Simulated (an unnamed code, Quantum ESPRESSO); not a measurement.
# Bands by layer and vacuum level of monolayer InSe, part 2 of 2

Wanted: the bands by layer, the work function or ionisation potential, and valence spectra of monolayer InSe. Spin–orbit coupling is left out of the bands unless a step names it.

What experiments report for this system:
- Band energy, depth of valence band inversion: VBM (along Gamma-K) above the upper valence band at Gamma: 50 meV (micro-ARPES; exfoliated monolayer under graphene; 100 K; Noisy data; graphene-covered monolayer; inversion depth small compared with its uncertainty). “Indirect to direct gap crossover in two-dimensional InSe revealed by ARPES”, 2019, arxiv:1901.06943.

The unnamed code and Quantum ESPRESSO 7.5; DFT, PBEsol, plane-wave PAW, default files, scalar-relativistic (the session's first sound run).

So far, gap on the k-mesh (eV): step 2 (relaxing the atoms, PBEsol) 1.62; step 3 (layer-resolved bands, DOS and potential, PBEsol) 1.62; step 4 (Quantum ESPRESSO: self-consistent run) 1.60.

## (5) Quantum ESPRESSO: planar potential

pp.x writes the bare plus Hartree potential and average.x takes its planar mean, whose flat part in the vacuum is the vacuum level.

File pp.in:

```
&inputpp
  prefix = 'pes'
  outdir = './tmp'
  filplot = 'v.dat'
  plot_num = 11
/
```

File average.in:

```
1
v.dat
1.0
400
3
3.779
```

Command:

```console
OMP_NUM_THREADS=1 pp.x -in pp.in > pp.out
OMP_NUM_THREADS=1 average.x < average.in > average.out
```

This step gave:

- ionisation potential, upper face: 5.979 eV
- upper vacuum level less the lowest empty level (Kohn–Sham affinity): 4.379 eV
- ionisation potential, lower face: 5.979 eV

From the valence-band maximum. Table of planar mean, electrostatic potential by z:

```tsv
z (Å)	planar mean, electrostatic potential (eV)
0.0	5.98
0.5	5.98
1.0	5.98
1.5	5.98
2.0	5.98
2.5	5.98
3.0	5.98
3.5	5.98
4.0	5.98
4.5	5.97
5.0	5.96
5.5	5.89
6.0	5.57
6.5	4.16
7.0	-1.80
7.5	-9.82
8.0	-7.98
8.5	-8.57
9.0	-8.31
9.5	-1.85
10.0	2.88
10.5	2.21
11.0	-3.93
11.5	-9.13
12.0	-7.80
12.5	-8.90
13.0	-8.49
13.5	0.743
14.0	4.78
14.5	5.71
15.0	5.92
15.5	5.97
16.0	5.98
16.5	5.98
17.0	5.98
17.5	5.98
18.0	5.98
18.5	5.98
19.0	5.98
19.5	5.98
20.0	5.98
```

## (6) Projected DOS and spectra

projwfc.x splits the states by atom and shell, which the spectra need, since each shell has its own cross section.

File projwfc.in:

```
&projwfc
  prefix = 'pes'
  outdir = './tmp'
  filpdos = 'pes'
  ngauss = 0
  degauss = 0.00882
  DeltaE = 0.05
  Emin = -30.07
  Emax = 11.93
/
```

Command:

```console
OMP_NUM_THREADS=1 mpirun -n 8 projwfc.x -in projwfc.in > projwfc.out
```

Numbers from this step:

```yaml
gap_from_the_dos_mesh: 1.6 eV
share_of_occupied_states_in_no_projected_shell: 0.0021 of the occupied states in the window
```

The DOS has structure finer than the step of the table below, so its rows give means over 1 eV, whole bins alone (the curve runs from -14.5 to 5.91 eV). Peaks (eV: height): total -13.7: 34.9, -11.4: 6.71, -1.5: 7.54, 5.3: 10.2; Se 4p -2.7: 2.59, -2.2: 3.56, -1.5: 6.12, -0.8: 3.34; In 5p -2.7: 1.75, 2.7: 1.73, 4.3: 3.56, 5.3: 5.66; Se 4s -14.1: 1.49, -12.3: 1.44, -11.8: 2.65, -11.4: 4.82; In 5s -5.5: 2.44, -4.7: 1.14, 2.6: 1.16, 3.0: 1.85.

The DOS by E, zero at the valence-band maximum; means over each step; values in states/eV/cell:

```tsv
E (eV)	total	Se 4p	In 5p	Se 4s	In 5s	In 4d
-13	3.32	0.00858	0.0132	0.0990	0.0256	3.17
-12	2.35	0.0283	0.226	1.62	0.157	0.315
-11	1.53	0.00525	0.159	1.10	0.0237	0.244
-10	0	0	0	0	0	0
-9	0	0	0	0	0	0
-8	0	0	0	0	0	0
-7	0	0	0	0	0	0
-6	0.782	0.278	0.0349	0.0184	0.442	0.00354
-5	2.15	0.824	0.252	0.0974	0.954	0.00829
-4	0.683	0.350	0.0589	0.0457	0.219	0.00408
-3	1.86	1.06	0.547	0.0613	0.178	0.00842
-2	3.78	2.77	0.859	0.0408	0.0664	0.0273
-1	3.57	2.58	0.808	0.0256	0.114	0.0272
0	1.18	0.779	0.284	0.00829	0.0886	0.00753
1	0.00923	0.00317	0.00108	9.5e-4	0.00362	0
2	0.751	0.232	0.272	0.0364	0.155	0.00290
3	3.15	1.06	0.854	0.0847	0.943	0.00903
4	1.85	0.318	1.10	0.0740	0.0850	0.00454
5	4.01	0.739	2.18	0.0732	0.239	0.00678
```

Maxima picked by a test of local sharpness, so broad peaks and shoulders can be missing; peaks within 0.45 eV of a curve's cut are left out. Valence peaks, by row:

```tsv
photon energy (eV)	binding energy (eV)	height (% of the maximum within 13 eV)	main shell	its share (%)
21.2	5.414	15.81	Se 4p	95
21.2	4.714	16.71	Se 4p	95.82
21.2	2.664	37.29	Se 4p	91.29
21.2	2.114	51.73	Se 4p	93.94
21.2	1.464	100	Se 4p	96.53
21.2	0.7642	56.66	Se 4p	93.66
21.2	0.06423	32.23	Se 4p	94.33
100	13.71	213	In 4d	97.57
100	5.414	12.69	In 5s	39.1
100	4.764	9.194	Se 4p	49.11
100	2.664	13.15	Se 4p	73.46
100	2.114	16.97	Se 4p	81.35
100	1.464	31.47	Se 4p	87.14
100	0.7642	18.8	Se 4p	80.19
100	0.06423	11.01	Se 4p	78.45
1487	13.71	216.4	In 4d	98.59
1487	5.414	10.6	In 5s	38.9
1487	4.764	7.926	Se 4p	49.05
1487	2.664	11.86	Se 4p	70.25
1487	2.114	15.23	Se 4p	78.05
1487	1.464	27.75	Se 4p	85.1
1487	0.7642	16.91	Se 4p	76.78
1487	0.06423	9.862	Se 4p	75.43
2984	13.71	212.3	In 4d	97.34
2984	5.414	17.29	In 5s	48.87
2984	4.764	12.03	Se 4p	43.08
2984	2.664	16.78	Se 4p	66.26
2984	2.114	20.95	Se 4p	75.66
2984	1.464	37.67	Se 4p	83.6
2984	0.7642	23.59	Se 4p	73.4
2984	0.06423	13.79	Se 4p	71.94
5950	13.71	202.2	In 4d	94.13
5950	11.66	67.99	Se 4s	64.25
5950	5.414	33.3	In 5s	60.59
5950	4.764	21.12	In 5s	48.85
5950	2.664	25.18	Se 4p	59.47
5950	2.114	30.06	Se 4p	71.04
5950	1.464	52.81	Se 4p	80.32
5950	0.7642	34.68	Se 4p	67.26
5950	0.06423	20.49	Se 4p	65.19
```

Spectra as before, but with a recipe of its own (widths, and in some runs the light), which changes peak heights and what is resolved: Gaussian 0.15 eV, Lorentzian 0.05 eV plus 0.08 times the binding energy, linear light, analyser at 54.7°, emission 60° from the normal, Fermi edge at 300 K; some photon energies differ too.

## (7) Quantum ESPRESSO: bands

The bands are solved at chosen points on the fixed potential, and their plane-wave coefficients give each state's share by layer.

File bands.in:

```
&control
  calculation = 'bands'
  prefix = 'pes'
  outdir = './tmp'
  pseudo_dir = './pp'
  verbosity = 'high'
/
&system
  ibrav = 0
  nat = 4
  ntyp = 2
  ecutwfc = 40.0
  ecutrho = 200.0
  occupations = 'smearing'
  nbnd = 27
  smearing = 'fd'
  degauss = 0.00147
/
&electrons
  conv_thr = 4e-09
  mixing_beta = 0.3
  electron_maxstep = 120
  mixing_mode = 'local-TF'
  diago_full_acc = .true.
/
ATOMIC_SPECIES
Se 78.9710 se_pbesol_v1.uspp.F.UPF
In 114.8180 in_pbesol_v1.4.uspp.F.UPF
CELL_PARAMETERS angstrom
 4.000000000 0.000000000 0.000000000
 -2.000000000 3.464101615 0.000000000
 0.000000000 0.000000000 20.357712000
ATOMIC_POSITIONS crystal
Se 0.333333333 0.666666667 0.630163143
In 0.666666667 0.333333333 0.567668072
In 0.666666667 0.333333333 0.432398737
Se 0.333333333 0.666666667 0.369935881
K_POINTS crystal
48
 0.33333333 0.33333333 0.00000000 1
 0.31666667 0.31666667 0.00000000 1
 0.30000000 0.30000000 0.00000000 1
 0.28333333 0.28333333 0.00000000 1
 0.26666667 0.26666667 0.00000000 1
 0.25000000 0.25000000 0.00000000 1
 ! [... 40 more points ...]
 0.36666667 0.26666667 0.00000000 1
 0.35000000 0.30000000 0.00000000 1
```

Command:

```console
OMP_NUM_THREADS=1 mpirun -n 8 pw.x -nk 8 -in bands.in > bands.out
```

A(k,E), total over k along the path and E. Zero: valence-band maximum.

Values in eV⁻¹, 12 rows by 16 columns, each cell a mean:
```
0.93 0.67 0.64 1.50 1.28 1.50 1.77 1.73 1.56 1.94 1.90 1.70 1.53 2.28 1.39 0.95
1.23 1.19 1.26 1.22 1.60 0.94 0.22 0.43 1.02 0.37 0.30 0.54 0.77 0.45 0.79 1.20
1.37 1.48 1.37 1.08 0.96 0.79 0.94 0.86 1.00 1.64 1.61 1.32 1.18 1.58 1.63 1.39
0.19 0.13 0.11 0.11 0.15 0.65 0.95 0.88 0.30 0.17 0.31 0.62 0.77 0.34 0.17 0.19
0.08 0.08 0.10 0.14 0.19 0.25 0.34 0.28 0.22 0.17 0.13 0.11 0.11 0.09 0.08 0.08
0.17 0.38 0.85 0.95 1.17 2.22 3.69 2.93 1.66 1.11 0.96 0.52 0.24 0.22 0.19 0.17
1.85 1.53 0.99 1.68 2.38 2.29 0.91 1.65 2.37 1.99 2.04 2.54 2.79 2.08 1.79 1.86
1.14 1.81 2.60 1.96 1.18 0.27 0.18 0.20 0.72 1.51 1.17 1.14 1.39 2.05 1.81 1.14
1.66 1.15 0.46 0.48 0.88 0.89 0.87 0.88 0.90 0.72 0.75 0.70 0.48 0.56 1.09 1.65
0.39 0.48 0.85 0.78 0.21 0.12 0.11 0.11 0.15 0.51 0.88 0.40 0.18 0.20 0.27 0.38
1.29 1.21 0.93 0.86 0.83 0.77 0.71 0.74 0.80 0.85 0.89 1.12 1.09 1.12 1.22 1.29
0.40 0.34 0.20 0.13 0.14 0.20 0.25 0.22 0.16 0.13 0.19 0.47 0.71 0.68 0.53 0.41
```
Columns: k along the path (Å⁻¹) from 0 to 2.48; rows upwards: E (eV) from -6.52 to 5.16.

Peaks of A(k,E) at the labelled points: for each region the eleven nearest the zero at most, each over 6 % of that point's highest, and the highest may be left out; weight and spread sum the levels within three half widths or 0.3 eV, so near peaks share levels. Peaks of the spectral function, the first 40 of 73 rows:

```tsv
point	weight on	E (eV)	A (1/eV)	weight near the peak	rms spread of levels (eV)
K	total	-5.54	2.215	1	0
K	total	-4.74	2.236	1	0
K	total	-3.22	2.542	2	0.174
K	total	-2.9	2.562	2	0.174
K	total	-1.8	2.477	1	0
K	total	-1.26	3.347	2	0.088
K	total	2.52	2.25	1	0
K	total	3.24	2.306	1	0
K	total	4.04	2.269	1	0
K	total	5.04	2.213	1	0
K	top	-5.54	0.726	0.323	0
K	top	-4.74	0.98	0.443	0
K	top	-3.22	1.044	0.857	0.173
K	top	-2.9	1.13	0.857	0.173
K	top	-1.8	0.918	0.371	0
K	top	-1.3	1.215	0.665	0.084
K	top	2.52	0.478	0.206	0
K	top	3.24	0.73	0.324	0
K	top	4.04	0.487	0.208	0
K	top	5.04	0.705	0.32	0
K	middle	-5.54	0.699	0.325	0
K	middle	-4.76	0.242	0.099	0
K	middle	-3.22	0.398	0.255	0.166
K	middle	-2.9	0.273	0.255	0.166
K	middle	-1.8	0.576	0.231	0
K	middle	-1.14	1.248	0.642	0.069
K	middle	2.52	1.245	0.566	0
K	middle	3.24	0.785	0.324	0
K	middle	4.04	1.27	0.575	0
K	middle	5.04	0.71	0.317	0
Γ	total	-5.48	2.143	1	0
Γ	total	-3.06	2.169	1	0
Γ	total	-0.46	8.19	5	0.158
Γ	total	1.6	2.239	1	0
Γ	total	2.76	2.217	1	0
Γ	total	5.02	4.612	2	0
Γ	top	-5.48	0.392	0.18	0
Γ	top	-3.06	0.825	0.38	0
Γ	top	-0.46	3.863	2.283	0.148
Γ	top	1.6	0.957	0.428	0
```

Levels are drawn here with a half width of 0.15 eV, so heights of A(k,E) don't compare between steps with other widths.

## (8) The programs side by side

Same cell, functional and SCF mesh; potentials, basis and cutoffs are each program's own. Levels count from each run's own zero.

```tsv
quantity	unnamed code	QE
ionisation potential, upper face (eV)	5.98	5.98
level at K (eV)	-1.81	-1.81
level at K (eV)	-1.31	-1.31
level at K (eV)	-1.13	-1.14
level at K (eV)	2.51	2.52
level at Γ (eV)	-0.50	-0.50
level at Γ (eV)	-0.42	-0.42
level at Γ (eV)	-0.07	-0.08
level at Γ (eV)	1.62	1.60
level at M (eV)	-1.59	-1.60
level at M (eV)	-1.58	-1.58
level at M (eV)	-1.40	-1.40
level at M (eV)	-0.98	-0.98
```

## (9) Summary of results

```
ionisation potential          : 5.98 eV
electron affinity (Kohn–Sham) : 4.36 eV
```

In words: The valence top of monolayer InSe lies 5.98 eV below the vacuum and the lowest empty level 4.36 eV. The gap on the path is indirect, from a point between K and Γ to Γ. At 21.2 eV the valence spectrum has its highest listed peaks within 9.95 eV at 0.8 eV (Se 4p), 1.5 eV (Se 4p), 2.1 eV (Se 4p) and 2.7 eV (Se 4p). At 1486.7 eV the valence spectrum has its highest listed peaks within 13 eV at 0.8 eV (Se 4p), 1.5 eV (Se 4p), 2.1 eV (Se 4p), 5.4 eV (mixed, In 5s leading) and 11.4 eV (Se 4s), and the deeper In 4d line at 13.7 eV is higher still (without the spin–orbit splitting that a measurement shows). The shell named is the one with most of the intensity, cross sections included, not always the one with most states there. In the main run, from 1486.7 eV towards hard X-rays the Se 4s share grows by 17 points, as its cross section falls more slowly with photon energy than those of the shells it gains on. The plane-wave programs agree on the ionisation potential, upper face to 0.01 eV. Over the 12 levels in this table, those of QE differ from the unnamed code's by 0.004 eV on average and 0.018 eV at most, matching each to the nearest level within 0.3 eV. No difference from the measured values is worked out, since they weren't matched one to one with these outputs. The in-plane lattice is the parent's, not this functional's own, and band edges are sensitive to such strain. Semilocal functionals put filled localised shells such as In 4d too near the top of the filled states. Spin–orbit coupling is left out, which matters for the heavy atoms here. The affinity uses the Kohn–Sham gap, which is too small, so the true affinity is lower and the true ionisation potential usually higher.

[Logs are printed without paths, hosts, clocks, repeated set-up lines and the standing remarks that a program may print on its own settings, such as how far it seeks lower states.]

[Hosts, paths, dates, database ids (printed as entryN), source tags and the programs' standing remarks are cut or masked in the printed files.]

[Maps of the electrostatic potential energy from the unnamed code leave out the sawtooth potential of an applied field or a dipole correction, so their vacuum need not be flat; work functions include it.]
